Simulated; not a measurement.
## LaOF (P4/nmm): S_F, q = 0

Aim: the structure, spin and electronic states of S_F in LaOF (P4/nmm) with charge 0. The model is a cell of 72 host atoms with 1 F taken out and 1 S put in.

Main program and level: unnamed code; plane-wave PAW DFT, PBEsol; relaxation and single points of a defect supercell.

### Step 1. The structure

The cell holds 72 atoms: 24 La, 24 O, 23 F and 1 S. Its edges and angles: a = 9.034 Å, b = 11.427 Å, c = 11.556 Å, α = 90.0°, β = 90.0°, γ = 108.4°. It derives from LaOF (space group P4/nmm). Nearest the centre at fractional (0.667, 0.667, 0.500): S72 at 0.00 Å, La39 at 2.60 Å, La60 at 2.60 Å, La59 at 2.60 Å, La38 at 2.60 Å, F67 at 2.86 Å, F33 at 2.86 Å, F69 at 2.86 Å.

As a file:

```xyz
72
Lattice="8.0805 4.0402 0.0000 -8.0805 8.0805 0.0000 0.0000 0.0000 11.5557" Properties=species:S:1:pos:R:3 pbc="T T T"
La   -2.0201    4.0402    4.1375
La    2.0201    4.0402    4.1375
La    6.0603    4.0402    4.1375
La    0.0000    2.0201    1.6403
La    4.0402    2.0201    1.6403
La    4.0402    6.0603    1.6403
O     0.0000    0.0000    2.8889
O     0.0000    4.0402    2.8889
O     4.0402    4.0402    2.8889
O    -2.0201    2.0201    2.8889
O     2.0201    2.0201    2.8889
O     2.0201    6.0603    2.8889
F    -2.0201    2.0201    0.0000
F     2.0201    2.0201    0.0000
F     2.0201    6.0603    0.0000
F     0.0000    0.0000    0.0000
F     0.0000    4.0402    0.0000
F     4.0402    4.0402    0.0000
La   -2.0201    4.0402    9.9154
La    2.0201    4.0402    9.9154
La    6.0603    4.0402    9.9154
La    0.0000    2.0201    7.4182
La    4.0402    2.0201    7.4182
La    4.0402    6.0603    7.4182
O     0.0000    0.0000    8.6668
O     0.0000    4.0402    8.6668
O     4.0402    4.0402    8.6668
O    -2.0201    2.0201    8.6668
O     2.0201    2.0201    8.6668
O     2.0201    6.0603    8.6668
F    -2.0201    2.0201    5.7779
F     2.0201    2.0201    5.7779
F     2.0201    6.0603    5.7779
F     0.0000    0.0000    5.7779
F     0.0000    4.0402    5.7779
F     4.0402    4.0402    5.7779
La   -6.0603    8.0805    4.1375
La   -2.0201    8.0805    4.1375
La    2.0201    8.0805    4.1375
La   -4.0402    6.0603    1.6403
La    0.0000    6.0603    1.6403
La    0.0000   10.1006    1.6403
O    -4.0402    4.0402    2.8889
O    -4.0402    8.0805    2.8889
O     0.0000    8.0805    2.8889
O    -6.0603    6.0603    2.8889
O    -2.0201    6.0603    2.8889
O    -2.0201   10.1006    2.8889
F    -6.0603    6.0603    0.0000
F    -2.0201    6.0603    0.0000
F    -2.0201   10.1006    0.0000
F    -4.0402    4.0402    0.0000
F    -4.0402    8.0805    0.0000
F     0.0000    8.0805    0.0000
La   -6.0603    8.0805    9.9154
La   -2.0201    8.0805    9.9154
La    2.0201    8.0805    9.9154
La   -4.0402    6.0603    7.4182
La    0.0000    6.0603    7.4182
La    0.0000   10.1006    7.4182
O    -4.0402    4.0402    8.6668
O    -4.0402    8.0805    8.6668
O     0.0000    8.0805    8.6668
O    -6.0603    6.0603    8.6668
O    -2.0201    6.0603    8.6668
O    -2.0201   10.1006    8.6668
F    -6.0603    6.0603    5.7779
F    -2.0201    6.0603    5.7779
F    -2.0201   10.1006    5.7779
F    -4.0402    4.0402    5.7779
F    -4.0402    8.0805    5.7779
S     0.0000    8.0805    5.7779
```

Screening for the image-charge correction: ε∞ = (3.78, 3.78, 3.33), ε0 = (17.99, 17.99, 12.96), computed on the host (DFPT, PBEsol, on the r2SCAN cell), and a cell off the functional's own equilibrium shifts the ionic part.

The cell's shortest repeat is 9.0 Å.

Spin is on, and the cell's moment is fixed at 1 μB.

### Step 2. Geometry, PBEsol

Each atom starts 0.05 Å or so off its site in a random direction: a symmetric start keeps its symmetry, and would miss off-centre moves and Jahn–Teller distortions. Forces are taken at one point at (¼, ¼, ¼). The electron count is odd, so at least one spin is unpaired; this run locks the moment at 1 μB.

File q0_M1.relax/input.yaml:

```yaml
crystal:
  lattice:
    - [8.08045284, 4.04022642, 0.0]
    - [-4.04022642, 4.04022642, 0.0]
    - [0.0, 0.0, 5.77785581]
  atoms:
    - { symbol: La, position: [0.16666667, 0.83333333, 0.71610369] }
    - { symbol: La, position: [0.5, 0.5, 0.71610369] }
    - { symbol: La, position: [0.83333333, 0.16666667, 0.71610369] }
    - { symbol: La, position: [0.16666667, 0.33333333, 0.28389631] }
    - { symbol: La, position: [0.5, 0.0, 0.28389631] }
    - { symbol: La, position: [0.83333333, 0.66666667, 0.28389631] }
    - { symbol: O, position: [0.0, 0.0, 0.5] }
    - { symbol: O, position: [0.33333333, 0.66666667, 0.5] }
    - { symbol: O, position: [0.66666667, 0.33333333, 0.5] }
    - { symbol: O, position: [0.0, 0.5, 0.5] }
    - { symbol: O, position: [0.33333333, 0.16666667, 0.5] }
    - { symbol: O, position: [0.66666667, 0.83333333, 0.5] }
    - { symbol: F, position: [0.0, 0.5, 0.0] }
    - { symbol: F, position: [0.33333333, 0.16666667, 0.0] }
    - { symbol: F, position: [0.66666667, 0.83333333, 0.0] }
    - { symbol: F, position: [0.0, 0.0, 0.0] }
    - { symbol: F, position: [0.33333333, 0.66666667, 0.0] }
    - { symbol: F, position: [0.66666667, 0.33333333, 0.0] }
  supercell: [1, 2, 2]
  defects: [{ substitution: { at: 71, symbol: S } }]
basis:
  ecutwfc: 420
  xc_grid: 2
hamiltonian:
  xc: pbesol
kpoints:
  mp_grid: { grid: [1, 1, 1], shift: [0.25, 0.25, 0.25] }
magnetization:
  spin_polarized: true
  initial_magnetization: 1
  spin_locking: { lock_magnetization: hard }
scf:
  occupations: { method: fixed }
  max_iter: 80
output:
  forces: true
  charged_corrections:
    epsilon: [3.78, 3.78, 3.33]
    static_epsilon: [17.99, 17.99, 12.96]
relax:
  f_tol: 0.02
  max_steps: 80
  random_displacement: { amplitude: 0.05, seed: 3877 }
checkpoint:
  write: "../q0_M1.relax.run"
  compress: false
  write_wavefunctions: true
  write_every: 100000
```

Run with:

```
dft run input.yaml --threads 4 --pin off --max-ram 7536MiB --backend cpu --events-out ev --progress --plain --runs-dir out
```

Numbers of over 12 decimals in the logs are rounded to 6 here.

The program printed:

```text
[... repeated set-up lines and file paths are left out, and long positions are rounded to six places ...]
Engine: dft, aarch64-unknown-linux-gnu
Pseudopotentials: kind: paw
Pseudopotential: La, paw, valence charge 11, recommended cutoff 420 eV (normal), La.paw
Pseudopotential: O, paw, valence charge 6, recommended cutoff 420 eV (normal), O.paw
Pseudopotential: F, paw, valence charge 7, recommended cutoff 420 eV (normal), F.paw
Pseudopotential: S, paw, valence charge 6, recommended cutoff 420 eV (normal), S.paw
Functional definition: PBEsol
  exchange = pbesol_x
  correlation = pbesol_c
Crystal: 72 atoms, lattice volume = 1131.773 Å³
Basis set: ecut = 420 eV, 22109 PW (Γ), exchange–correlation on 128×160×160 points (8 copies of the dense FFT grid, shifted against one another)
Bands: 360, of which v1, the nominal top of the filled ones, is band 288 counted from 1 (287 counted from 0)
Symmetry: 1 space group operations
k-points: 1
Non-local potential: La, projectors of the file, l = 0: 3, l = 1: 2, l = 2: 2, l = 3: 3
Non-local potential: O, projectors of the file, l = 0: 2, l = 1: 2, l = 2: 1
Non-local potential: F, projectors of the file, l = 0: 2, l = 1: 2, l = 2: 1
Non-local potential: S, projectors of the file, l = 0: 2, l = 1: 2, l = 2: 2
PAW form: soft (Blöchl's): semilocal exchange-correlation on the pseudo side does not see the compensation charge
PAW frozen core: La, regenerated for the run's functional, and the local potential with it (the file was generated under x = pbe(κ = 0.804, μ = 0.219515), c = pbe(β = 0.066725))
PAW frozen core: O, regenerated for the run's functional, and the local potential with it (the file was generated under x = pbe(κ = 0.804, μ = 0.219515), c = pbe(β = 0.066725))
PAW frozen core: F, regenerated for the run's functional, and the local potential with it (the file was generated under x = pbe(κ = 0.804, μ = 0.219515), c = pbe(β = 0.066725))
PAW frozen core: S, regenerated for the run's functional, and the local potential with it (the file was generated under x = pbe(κ = 0.804, μ = 0.219515), c = pbe(β = 0.066725))
PAW one-centre angular grid: La, 590 points (default); XC on 64 Gauss nodes
PAW one-centre angular grid: O, 110 points (default); XC on 64 Gauss nodes
PAW one-centre angular grid: F, 110 points (default); XC on 64 Gauss nodes
PAW one-centre angular grid: S, 110 points (default); XC on 64 Gauss nodes
Initial density: superposition of atomic densities (chi_scale 0.1, normalization cell, long waves kept (reshape's long-wave potential 0.43 eV rms))
Starting moments: Σ|m| = 1 μB on 72 of 72 sites
Initial wavefunctions: pseudopotential atomic-orbital guess
Functional: x = pbesol(κ = 0.804, μ = 0.123457), c = pbesol(β = 0.046)
SCF iter   1: F=—  HF=-181002.199213 eV  |F-HF|=—  |Δ(HF+E_count)|=         —  Δρ=3.24e-1 (↑3.24e-1 ↓3.22e-1)  dr2=9.34e3  dr2_m=4.19e-2  M=1.000 μB ∫|m|=1.033 μB  β_m=0.30  ethr=3.10e-3  ⟨swp⟩=4.0  Hψ=2542  notcnv=0  defer=126
preconditioner: auto → Resta (q_TF=auto, 2.437 Å⁻¹)  ε∞=6.6  [insulator: Δε(μ)=0.028 eV  Ē_g=10.728 eV  n_scr=286 (ndim 8)  ℏωp=25.3 eV  f_vac=0.000  ε∞_Penn≈6.6]
spin=Collinear: Resta preconditioning applied to the charge; magnetization (m = ρ↑ − ρ↓) channel mixes plain (no charge-response kernel on spin).
SCF iter   2: F=—  HF=-180991.248014 eV  |F-HF|=—  |Δ(HF+E_count)|=    1.10e1  Δρ=1.11e-1 (↑1.11e-1 ↓1.09e-1)  dr2=8.34e2  dr2_m=2.68e-1  M=1.000 μB ∫|m|=1.056 μB  β_m=0.27  ethr=3.10e-3  ⟨swp⟩=12.0  Hψ=3907  notcnv=0  defer=145
SCF iter   3: F=—  HF=-180881.568021 eV  |F-HF|=—  |Δ(HF+E_count)|=    1.10e2  Δρ=6.86e-2 (↑6.85e-2 ↓6.86e-2)  dr2=2.41e2  dr2_m=1.70e-1  M=1.000 μB ∫|m|=1.057 μB  β_m=0.37  ethr=3.10e-3  ⟨swp⟩=10.0  Hψ=2221  notcnv=0  defer=144
SCF iter   4: F=—  HF=-180825.730700 eV  |F-HF|=—  |Δ(HF+E_count)|=    5.58e1  Δρ=4.29e-2 (↑4.29e-2 ↓4.29e-2)  dr2=1.17e2  dr2_m=8.76e-2  M=1.000 μB ∫|m|=1.063 μB  β_m=0.68  ethr=3.10e-3  ⟨swp⟩=8.5  Hψ=1759  notcnv=0  defer=144
SCF iter   5: F=—  HF=-180777.922029 eV  |F-HF|=—  |Δ(HF+E_count)|=    4.78e1  Δρ=1.65e-2 (↑1.65e-2 ↓1.61e-2)  dr2=2.03e1  dr2_m=1.66e-2  M=1.000 μB ∫|m|=1.097 μB  β_m=0.65  ethr=3.10e-3  ⟨swp⟩=8.0  Hψ=2760  notcnv=0  defer=141
SCF iter   6: F=—  HF=-180774.019725 eV  |F-HF|=—  |Δ(HF+E_count)|=    3.90e0  Δρ=9.32e-3 (↑9.32e-3 ↓8.70e-3)  dr2=8.31e0  dr2_m=4.54e-2  M=1.000 μB ∫|m|=1.096 μB  β_m=0.78  ethr=3.10e-3  ⟨swp⟩=2.5  Hψ=1321  notcnv=0  defer=132
SCF iter   7: F=—  HF=-180772.719397 eV  |F-HF|=—  |Δ(HF+E_count)|=    1.30e0  Δρ=5.26e-3 (↑5.26e-3 ↓4.54e-3)  dr2=2.62e0  dr2_m=7.87e-3  M=1.000 μB ∫|m|=1.090 μB  β_m=0.68  ethr=1.44e-3  ⟨swp⟩=7.0  Hψ=1307  notcnv=0  defer=132
SCF iter   8: F=—  HF=-180772.325162 eV  |F-HF|=—  |Δ(HF+E_count)|=   3.94e-1  Δρ=3.23e-3 (↑3.12e-3 ↓3.23e-3)  dr2=8.00e-1  dr2_m=1.46e-2  M=1.000 μB ∫|m|=1.085 μB  β_m=0.77  ethr=4.56e-4  ⟨swp⟩=6.5  Hψ=1305  notcnv=0  defer=136
SCF iter   9: F=—  HF=-180772.188142 eV  |F-HF|=—  |Δ(HF+E_count)|=   1.37e-1  Δρ=2.85e-3 (↑2.02e-3 ↓2.85e-3)  dr2=2.83e-1  dr2_m=1.05e-2  M=1.000 μB ∫|m|=1.080 μB  β_m=0.69  ethr=1.39e-4  ⟨swp⟩=7.5  Hψ=1210  notcnv=0  defer=144
SCF iter  10: F=—  HF=-180772.127219 eV  |F-HF|=—  |Δ(HF+E_count)|=   6.09e-2  Δρ=9.19e-4 (↑8.30e-4 ↓9.19e-4)  dr2=6.40e-2  dr2_m=6.71e-4  M=1.000 μB ∫|m|=1.078 μB  β_m=0.69  ethr=4.92e-5  ⟨swp⟩=7.0  Hψ=2209  notcnv=0  defer=144
SCF iter  11: F=—  HF=-180772.117782 eV  |F-HF|=—  |Δ(HF+E_count)|=   9.44e-3  Δρ=1.38e-3 (↑3.48e-4 ↓1.38e-3)  dr2=3.64e-2  dr2_m=4.30e-3  M=1.000 μB ∫|m|=1.081 μB  β_m=0.66  ethr=1.11e-5  ⟨swp⟩=8.0  Hψ=1840  notcnv=0  defer=143
SCF iter  12: F=—  HF=-180772.116210 eV  |F-HF|=—  |Δ(HF+E_count)|=   1.57e-3  Δρ=5.95e-4 (↑3.55e-4 ↓5.95e-4)  dr2=9.81e-3  dr2_m=3.15e-4  M=1.000 μB ∫|m|=1.081 μB  β_m=0.54  ethr=6.33e-6  ⟨swp⟩=5.0  Hψ=1105  notcnv=0  defer=141
SCF iter  13: F=—  HF=-180772.115149 eV  |F-HF|=—  |Δ(HF+E_count)|=   1.06e-3  Δρ=1.32e-4 (↑8.79e-5 ↓1.32e-4)  dr2=6.11e-4  dr2_m=2.93e-5  M=1.000 μB ∫|m|=1.083 μB  β_m=0.61  ethr=1.71e-6  ⟨swp⟩=2.5  Hψ=1120  notcnv=0  defer=141
SCF iter  14: F=—  HF=-180772.115145 eV  |F-HF|=—  |Δ(HF+E_count)|=   3.88e-6  Δρ=6.65e-5 (↑5.29e-5 ↓6.65e-5)  dr2=2.08e-4  dr2_m=6.98e-6  M=1.000 μB ∫|m|=1.084 μB  β_m=0.65  ethr=1.06e-7  ⟨swp⟩=2.0  Hψ=1085  notcnv=0  defer=141
SCF iter  15: F=—  HF=-180772.115159 eV  |F-HF|=—  |Δ(HF+E_count)|=   1.37e-5  Δρ=4.94e-5 (↑3.45e-5 ↓4.94e-5)  dr2=8.27e-5  dr2_m=2.50e-6  M=1.000 μB ∫|m|=1.084 μB  β_m=0.59  ethr=3.61e-8  ⟨swp⟩=2.0  Hψ=1117  notcnv=0  defer=141
[...]
SCF iter  19: F=-180772.115162 eV  HF=-180772.115162 eV  |F-HF|=8.93e-9  |Δ(HF+E_count)|=   1.62e-7  Δρ=2.16e-6 (↑1.40e-6 ↓2.16e-6)  dr2=1.48e-7  dr2_m=9.47e-9  M=1.000 μB ∫|m|=1.084 μB  ethr=3.10e-10  ⟨swp⟩=3.0  Hψ=1556  notcnv=0
SCF 1 converged in 19 iterations: F = -180772.115162 eV  dr2 = 1.48e-7
  greatest PAW one-centre occupation: 0.973 electrons in one spin orbital (limit 2), on the La atom at site 4 (counted from 0), in its partial waves of l = 0
relax step   1: F+E_penalty+E_count = -180772.11516189 eV  Δ(F+E_penalty+E_count) = +0.000e0 eV  max|allowed force component| = 2.128e0 eV/Å  Δτ_max = 0.0000 Å  (19 SCF iters, dr2 threshold 1.00e-5 eV, accepted)
[... the SCF cycles and remarks between the steps are left out from here to the last step ...]
relax step   2: F+E_penalty+E_count = -180773.14417313 eV  Δ(F+E_penalty+E_count) = -1.029e0 eV  max|allowed force component| = 1.260e0 eV/Å  Δτ_max = 0.1903 Å  (8 SCF iters, dr2 threshold 1.00e-4 eV, accepted)
relax step   3: F+E_penalty+E_count = -180773.57202477 eV  Δ(F+E_penalty+E_count) = -4.279e-1 eV  max|allowed force component| = 5.748e-1 eV/Å  Δτ_max = 0.1153 Å  (7 SCF iters, dr2 threshold 9.93e-5 eV, accepted)
relax step   4: F+E_penalty+E_count = -180773.69733643 eV  Δ(F+E_penalty+E_count) = -1.253e-1 eV  max|allowed force component| = 1.013e-1 eV/Å  Δτ_max = 0.0600 Å  (6 SCF iters, dr2 threshold 6.87e-5 eV, accepted)
relax step   5: F+E_penalty+E_count = -180773.70066930 eV  Δ(F+E_penalty+E_count) = -3.333e-3 eV  max|allowed force component| = 2.384e-2 eV/Å  Δτ_max = 0.0122 Å  (7 SCF iters, dr2 threshold 6.41e-7 eV, accepted)
SCF iter   1: F=—  HF=-180773.702894 eV  |F-HF|=—  |Δ(HF+E_count)|=         —  Δρ=5.30e-4 (↑5.30e-4 ↓5.23e-4)  dr2=5.77e-3  dr2_m=5.03e-5  M=1.000 μB ∫|m|=1.085 μB  β_m=0.30  ethr=1.30e-5  ⟨swp⟩=5.0  Hψ=1499  notcnv=0  defer=141
SCF iter   2: F=—  HF=-180773.701674 eV  |F-HF|=—  |Δ(HF+E_count)|=   1.22e-3  Δρ=3.53e-4 (↑3.53e-4 ↓3.44e-4)  dr2=2.52e-3  dr2_m=2.12e-5  M=1.000 μB ∫|m|=1.085 μB  β_m=0.58  ethr=1.00e-6  ⟨swp⟩=2.0  Hψ=1108  notcnv=0  defer=141
SCF iter   3: F=—  HF=-180773.700823 eV  |F-HF|=—  |Δ(HF+E_count)|=   8.51e-4  Δρ=1.02e-4 (↑6.87e-5 ↓1.02e-4)  dr2=2.71e-4  dr2_m=6.90e-6  M=1.000 μB ∫|m|=1.085 μB  β_m=0.50  ethr=4.38e-7  ⟨swp⟩=2.0  Hψ=1125  notcnv=0  defer=141
SCF iter   4: F=—  HF=-180773.700788 eV  |F-HF|=—  |Δ(HF+E_count)|=   3.57e-5  Δρ=3.14e-5 (↑3.13e-5 ↓3.14e-5)  dr2=1.58e-5  dr2_m=1.82e-7  M=1.000 μB ∫|m|=1.085 μB  β_m=0.65  ethr=4.72e-8  ⟨swp⟩=2.0  Hψ=1111  notcnv=0  defer=129
SCF iter   5: F=—  HF=-180773.701158 eV  |F-HF|=—  |Δ(HF+E_count)|=   3.71e-4  Δρ=1.60e-5 (↑1.19e-5 ↓1.60e-5)  dr2=7.37e-6  dr2_m=1.40e-7  M=1.000 μB ∫|m|=1.085 μB  β_m=0.56  ethr=2.75e-9  ⟨swp⟩=2.0  Hψ=1127  notcnv=0  defer=122
SCF iter   6: F=—  HF=-180773.701158 eV  |F-HF|=—  |Δ(HF+E_count)|=   9.13e-7  Δρ=3.35e-6 (↑3.35e-6 ↓3.22e-6)  dr2=4.83e-7  dr2_m=2.94e-9  M=1.000 μB ∫|m|=1.085 μB  β_m=0.68  ethr=1.28e-9  ⟨swp⟩=2.0  Hψ=1065  notcnv=0  defer=122
SCF iter   7: F=—  HF=-180773.701158 eV  |F-HF|=—  |Δ(HF+E_count)|=   1.17e-7  Δρ=1.90e-6 (↑1.57e-6 ↓1.90e-6)  dr2=1.22e-7  dr2_m=1.73e-9  M=1.000 μB ∫|m|=1.085 μB  β_m=0.79  ethr=1.74e-11  ⟨swp⟩=4.0  Hψ=2389  notcnv=0
SCF iter   8: F=-180773.701158 eV  HF=-180773.701158 eV  |F-HF|=6.24e-8  |Δ(HF+E_count)|=   6.50e-8  Δρ=1.59e-6 (↑1.43e-6 ↓1.59e-6)  dr2=9.11e-8  dr2_m=3.64e-10  M=1.000 μB ∫|m|=1.085 μB  ethr=1.74e-11  ⟨swp⟩=4.0  Hψ=1837  notcnv=0
SCF 6 converged in 8 iterations: F = -180773.701158 eV  dr2 = 9.11e-8
relax step   6: F+E_penalty+E_count = -180773.70115766 eV  Δ(F+E_penalty+E_count) = -4.884e-4 eV  max|allowed force component| = 1.168e-2 eV/Å  Δτ_max = 0.0211 Å  (8 SCF iters, accepted)
NSCF: frozen V_eff on 1 k-points
the band table was solved once a step of the walk had ended and its energy, with any forces and stress, was formed, with the checks that follow a solve (3815 applications of the Hamiltonian). They found nothing against the state; [...]
SCF converged after 8 iterations
Stability checked in part: among states of this total moment the steps that led to this state did not find it unstable. No probe was made; neither looks for a lower state of another moment (fixed_total_moment; see scf.lower_state_search)
Magnetization: 1.0000 μB (288.0000 up, 287.0000 down)
Absolute magnetization: 1.0866 μB (∫|ρ↑−ρ↓|, with the PAW one-centre terms)
Spin contamination: 0.0026 ħ² per cell (⟨S²⟩ above its minimum at these occupations)
Per-site moments (μB) at R_I (Å): [(0.00011879, 0.971393), (3.3910159857368464e-5, 0.978599), (3.282822764381678e-5, 0.978729), [... 69 left out ...]
Free energy (F): -180773.701158 eV
Harris-Foulkes:  -180773.701158 eV  (|F-HF|=6.24e-8)
Internal energy: -180773.701158 eV  (E = F + TS)
E sigma→0 (E₀):  -180773.701158 eV
Fermi energy:    8.594471 (↑ 8.508122, ↓ 8.594471) eV
--- Per-component energies (eV) ---
  E_band       = -924.056308
  E_kinetic    = 13713.406160
  E_local      = -28796.753326  (includes V_loc(G=0)·N_el)
  E_nonlocal   = 5237.644419
  E_hartree    = 10565.918527
  E_xc         = -7015.186960
  E_vxc        = -8251.614272  (∫ρ·V_xc dr)
  E_paw        = -136600.753827  (= ΣΔE_a)
  E_vpaw       = -3958.672518  (= ΣTr[D̂ρ^β])
  E_aug_tail   = 0.105106  (compensation charges beyond the density's cutoff)
  E_ewald      = -37884.034523
  E_core_change = 5.953267  (= ΣΔE_core)
  E_smearing   = -0.000000  (= −TS)
  E_closure    = 0.000000  (closes the sum)
  Σ components = -180773.701158   (vs F -180773.701158, Δ=0.00e0)
--- Forces (eV/Å), atoms counted from 1 ---
  atom   1  La     0.00339213    -0.00478207    -0.00346911
  atom   2  La     0.00066264     0.00344026    -0.00467935
  [... 30 atoms left out ...]
  atom  33  F      0.00488376     0.00708314    -0.00221887
  [... 4 atoms left out ...]
  atom  38  La     0.00239652     0.00322261    -0.00437833
  atom  39  La    -0.00500177    -0.00520512    -0.00313286
  [... 19 atoms left out ...]
  atom  59  La    -0.00438741    -0.00475743     0.00427701
  atom  60  La     0.00399464     0.00555742     0.00650426
  [... 2 atoms left out ...]
  atom  63  O     -0.00034087    -0.00156672    -0.00348840
  [... 3 atoms left out ...]
  atom  67  F     -0.00663691     0.00953220     0.01167848
  atom  68  F      0.00561767    -0.00792908     0.01009691
  atom  69  F     -0.00652999    -0.00712617    -0.00111036
  [... 2 atoms left out ...]
  atom  72  S      0.00080225    -0.00184954    -0.00532274
  max |Σ_I F_I| component: 4.41e-5 eV/Å
--- Band table (eV) ---
  k-point 0 ↑: bands = ["-21.2349", "-21.1953", "-21.1873", "-21.1605", [... 352 left out ...] "13.8428", "13.8447", "13.8486", "13.8513"]
  k-point 0 ↓: bands = ["-21.2337", "-21.1940", "-21.1862", "-21.1590", [... 352 left out ...] "13.8442", "13.8460", "13.8501", "13.8535"]
--- Relaxed structure (6 steps of the walk, 6 accepted, 0 SCFs on fresh bases) ---
  F+E_penalty+E_count = -180773.70115766 eV   max|allowed force component| = 1.168e-2 eV/Å
  atoms:
    - { symbol: La, position: [0.167894, 0.416017, 0.357434] }
    - { symbol: La, position: [0.500972, 0.249447, 0.358861] }
    [... 30 atoms left out ...]
    - { symbol: F, position: [0.661440, 0.401495, 0.501315] }
    [... 4 atoms left out ...]
    - { symbol: La, position: [0.487888, 0.755100, 0.352396] }
    - { symbol: La, position: [0.844814, 0.577584, 0.352395] }
    [... 19 atoms left out ...]
    - { symbol: La, position: [0.487865, 0.487676, 0.646599] }
    - { symbol: La, position: [0.844815, 0.844964, 0.646583] }
    [... 2 atoms left out ...]
    - { symbol: O, position: [0.666336, 0.666335, 0.744157] }
    [... 3 atoms left out ...]
    - { symbol: F, position: [0.020240, 0.753606, 0.498496] }
    - { symbol: F, position: [0.312411, 0.578889, 0.498603] }
    - { symbol: F, position: [0.671176, 0.931087, 0.501251] }
    [... 2 atoms left out ...]
    - { symbol: S, position: [0.666332, 0.666321, 0.499899] }
```

Wall time 5.7 min (4 threads of Arm Neoverse V2, shared host); peak memory 4.3 GiB.

Step by step:

```tsv
step	energy less that of the first step (eV)	largest force component (eV/Å)
1	0.0000	2.1278
2	-1.0290	1.2603
3	-1.4569	0.5748
4	-1.5822	0.1013
5	-1.5855	0.0238
6	-1.5860	0.0117
```

The atoms that moved most (Å, from the sites as typed, ahead of the random displacement, the mean shift of all atoms taken out):

```tsv
atom	dx	dy	dz	length
F67	0.134	0.115	-0.015	0.178
F68	-0.133	-0.116	-0.014	0.177
F33	0.080	-0.140	0.017	0.162
F69	-0.080	0.139	0.017	0.161
La60	-0.001	0.145	0.056	0.155
La59	0.002	-0.144	0.056	0.155
La39	0.139	0.004	-0.063	0.153
La38	-0.139	-0.004	-0.063	0.153
```

The largest force component ends at 0.0117 eV/Å, within the tolerance of 0.02 eV/Å. The energy fell by 1.59 eV, counted from the randomly displaced start.

Neighbours of S72 at the end:

```tsv
atom	distance (Å)
La60	2.749
La59	2.749
La39	2.751
La38	2.751
O63	2.823
O45	2.843
F69	3.012
F33	3.013
F67	3.033
F68	3.033
```

(Continued in part 2 of 2.)

[Logs are printed without paths, hosts, clocks, repeated set-up lines and the standing remarks that a program may print on its own settings, such as how far it seeks lower states.]

[Hosts, paths, dates, database ids (printed as entryN), source tags and the programs' standing remarks are cut or masked in the printed files.]

[A defect's name tells the site on which it was built; relaxed atoms can leave that site.]

[For some hosts the program warned that the k-mesh of the response run may be too coarse for force constants and the static dielectric constant; such warnings are not shown here.]
